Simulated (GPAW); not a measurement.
**ZnSe (Stilleite): changed settings of a GW run in GPAW**

What do changed inputs do to GW on ZnSe (Stilleite)?

Calculated with GPAW 26.7.0; LDA and many-body steps on it, plane waves.

Most raw output is cut from this account.

**1. Starting point**

Symmetry: F-43m, No. 216, cubic system. Conventional cell: a = 5.668 Å, b = 5.668 Å, c = 5.668 Å, α = 90.00°, β = 90.00°, γ = 90.00°. Nearest to Zn lie 4 Se at 2.45 Å. Se has 4 Zn at 2.45 Å nearest. Farther neighbours and most contacts between anions are not listed.

As a file:

```xyz
2
Lattice="0.0000 2.8338 2.8338 2.8338 0.0000 2.8338 2.8338 2.8338 0.0000" Properties=species:S:1:pos:R:3 pbc="T T T"
Zn    0.0000    0.0000    0.0000
Se    1.4169    1.4169    1.4169
```

The cell and positions come from the Crystallography Open Database and are kept as given unless a step says otherwise.

**2. Base**

This step: GPAW 26.7.0; G0W0 on LDA, plane waves, PAW.

G0W0 replaces the xc potential by the self-energy, built once from these orbitals. Only a window of levels is corrected, while the sums run over the empty bands that the input names.

Input file run.py:

```python
import json
import numpy as np
from gpaw.mpi import world
from gpaw.response.g0w0 import G0W0

gw = G0W0('full.gpw',
    filename='gw',
    kpts=[0],
    bands=(7, 11),
    ecut=125,
    nbands=144,
    integrate_gamma='WS',
    ppa=True)
gw.calculate()
res = {mode: {k: v for k, v in r.items() if k != 'sigma_eskwn'}
       for mode, r in gw.all_results.items()}

if world.rank == 0:
    with open('result.json', 'w') as f:
        json.dump(res, f, default=lambda x: x.tolist())
```

Launch:

```sh
mpirun -n 4 gpaw python run.py
```

Run time: 30 s. Hardware: 4 MPI ranks of Arm Neoverse V1, shared host; peak memory 1.2 GiB.

This step gave:

* G0W0 gap on the points computed: 2.331 eV
* least direct G0W0 gap on the computed points: 2.331 eV
* Z at the valence top: 0.7839
* Z at the conduction bottom: 0.8062
* starting gap on the mesh: 1.045 eV
* k of the valence top: 0, 0, 0
* k of the conduction bottom: 0, 0, 0

The gap on the mesh goes from 1.04 eV to 2.33 eV, a correction of +1.29 eV.

**3. Fit frequency of the plasmon pole**

run.py, as its differences from that of step 2:

```diff
@@ -12,3 +12,4 @@
     integrate_gamma='WS',
-    ppa=True)
+    ppa=True,
+    E0=5.0)
 gw.calculate()
```

Launch:

```sh
mpirun -n 4 gpaw python run.py
```

Run time: 29 s. Hardware: 4 MPI ranks; peak memory 1.2 GiB; 1.9 min of CPU time.

Numbers from this step:

| Quantity | Value |
| --- | --- |
| G0W0 gap on the points computed | 2.326 eV |
| least direct G0W0 gap on the computed points | 2.326 eV |
| Z at the valence top | 0.7452 |
| Z at the conduction bottom | 0.7715 |
| starting gap on the mesh | 1.045 eV |
| k of the valence top | 0, 0, 0 |
| k of the conduction bottom | 0, 0, 0 |

Against G0W0 in GPAW (4×4×4 mesh, 144 bands, screening to 125 eV, Godby-Needs plasmon pole), the gap moves by −0.005 eV.

**4. Low response cutoff**

run.py, as its differences from that of step 3:

```diff
@@ -9,7 +9,6 @@
     bands=(7, 11),
-    ecut=125,
+    ecut=20,
     nbands=144,
     integrate_gamma='WS',
-    ppa=True,
-    E0=5.0)
+    ppa=True)
 gw.calculate()
```

Launch:

```sh
mpirun -n 4 gpaw python run.py
```

It took 23 s on 4 MPI ranks; peak memory 1.2 GiB; 93 s of CPU time.

Numbers from this step:

- G0W0 gap on the points computed: 2.407 eV
- least direct G0W0 gap on the computed points: 2.407 eV
- Z at the valence top: 0.8080
- Z at the conduction bottom: 0.8185
- starting gap on the mesh: 1.045 eV
- k of the valence top: 0, 0, 0
- k of the conduction bottom: 0, 0, 0

**5. Wider window of levels**

run.py, as its differences from that of step 4:

```diff
@@ -8,4 +8,4 @@
     kpts=[0],
-    bands=(7, 11),
-    ecut=20,
+    bands=(3, 13),
+    ecut=125,
     nbands=144,
```

Launch:

```sh
mpirun -n 4 gpaw python run.py
```

It took 41 s on 4 MPI ranks; peak memory 1.2 GiB; 2.7 min of CPU time.

Numbers from this step:

```yaml
g0w0_gap_on_the_points_computed: 2.331 eV
least_direct_g0w0_gap_on_the_computed_points: 2.331 eV
starting_gap_on_the_mesh: 1.045 eV
k_of_the_valence_top: 0, 0, 0
k_of_the_conduction_bottom: 0, 0, 0
```

Against G0W0 in GPAW (4×4×4 mesh, 144 bands, screening to 125 eV, Godby-Needs plasmon pole), the gap moves by +0.000 eV.

**6. Fewer bands**

run.py, as its differences from that of step 5:

```diff
@@ -8,5 +8,5 @@
     kpts=[0],
-    bands=(3, 13),
+    bands=(7, 11),
     ecut=125,
-    nbands=144,
+    nbands=13,
     integrate_gamma='WS',
```

Launch:

```sh
mpirun -n 4 gpaw python run.py
```

Elapsed: 6.7 s, on 4 MPI ranks; peak memory 1.1 GiB; 26 s of CPU time.

Numbers from this step:

* G0W0 gap on the points computed: 2.787 eV
* least direct G0W0 gap on the computed points: 2.787 eV
* Z at the valence top: 0.7944
* Z at the conduction bottom: 0.8188
* starting gap on the mesh: 1.045 eV
* k of the valence top: 0, 0, 0
* k of the conduction bottom: 0, 0, 0

**7. Response cutoff of 2 eV**

run.py, as its differences from that of step 6:

```diff
@@ -9,4 +9,4 @@
     bands=(7, 11),
-    ecut=125,
-    nbands=13,
+    ecut=2,
+    nbands=29,
     integrate_gamma='WS',
```

Launch:

```sh
mpirun -n 4 gpaw python run.py
```

Run time: 14 s. Hardware: 4 MPI ranks; peak memory 1 GiB.

The run stopped with an error after 14 s.

The program's words: ValueError: zero-size array to reduction operation maximum which has no identity

The fault put into this input: response cutoff of 2 eV.

**8. Unknown kernel**

This step: G0W0 with a vertex from the B3LYP kernel on LDA, plane waves, PAW.

run.py, as its differences from that of step 7:

```diff
@@ -9,6 +9,7 @@
     bands=(7, 11),
-    ecut=2,
-    nbands=29,
+    ecut=125,
+    nbands=144,
     integrate_gamma='WS',
-    ppa=True)
+    ppa=True,
+    xc='B3LYP')
 gw.calculate()
```

Launch:

```sh
mpirun -n 4 gpaw python run.py
```

Wall time 12 s (4 MPI ranks); peak memory 0.55 GiB.

The run stopped with an error after 12 s.

The program's words: AttributeError: 'XCFlags' object has no attribute 'xc'

The fault put into this input: unknown kernel.

**9. The runs together**

Times are wall times on 4 MPI ranks of Arm Neoverse V1, shared host, good to a factor of about two.

```tsv
run	mesh	bands	screening cutoff (eV)	DFT gap (eV)	gap on the mesh (eV)	direct (eV)	time
base	4×4×4	144	125	1.045	2.331	2.331	30 s
fit frequency of the plasmon pole	4×4×4	144	125	1.045	2.326	2.326	29 s
low response cutoff	4×4×4	144	20	1.045	2.407	2.407	23 s
wider window of levels	4×4×4	144	125	1.045	2.331	2.331	41 s
fewer bands	4×4×4	13	125	1.045	2.787	2.787	6.7 s
```

**10. Results**

```json
{"base": "2.331 eV", "fit frequency of the plasmon pole": "2.326 eV", "low response cutoff": "2.407 eV", "wider window of levels": "2.331 eV", "fewer bands": "2.787 eV", "known limits": "not at the basis limit; no spin-orbit coupling; coarse k mesh"}
```

Fit frequency of the plasmon pole: −0.005 eV against base (keys changed: E0). Low response cutoff: +0.076 eV against base (keys changed: ecut_chi). Wider window of levels: no change against base (keys changed: bands). Fewer bands: +0.455 eV against base (keys changed: nbands). Bands and cutoff are finite, so the gap is not at the basis limit. The miss can reach some tenths of an eV and take either sign; the mesh is an error of its own. These stock PAW sets were not made for GW; the filled d or f shell of Se lies in the frozen core, which bears on start and correction. In the G0W0 runs levels were corrected at 1 k point alone, so a gap called «on the mesh» is the least over those, and an edge elsewhere would be missed. The 4×4×4 mesh is coarse for this cell, which bears on the long-range parts of exchange and screening. The many-body steps are scalar-relativistic: spin-orbit coupling is not in them.

[Paths, hosts, dates, memory and timing lines, banners, echoed tables and standing remarks are left out of the program output.]

[Logs are printed without paths, hosts, clocks, repeated set-up lines and the standing remarks that a program may print on its own settings, such as how far it seeks lower states.]

[Runs of the session that timed out or met a known fault of the program may be left out.]

[Hosts, paths, dates, database ids (printed as entryN), source tags and the programs' standing remarks are cut or masked in the printed files.]
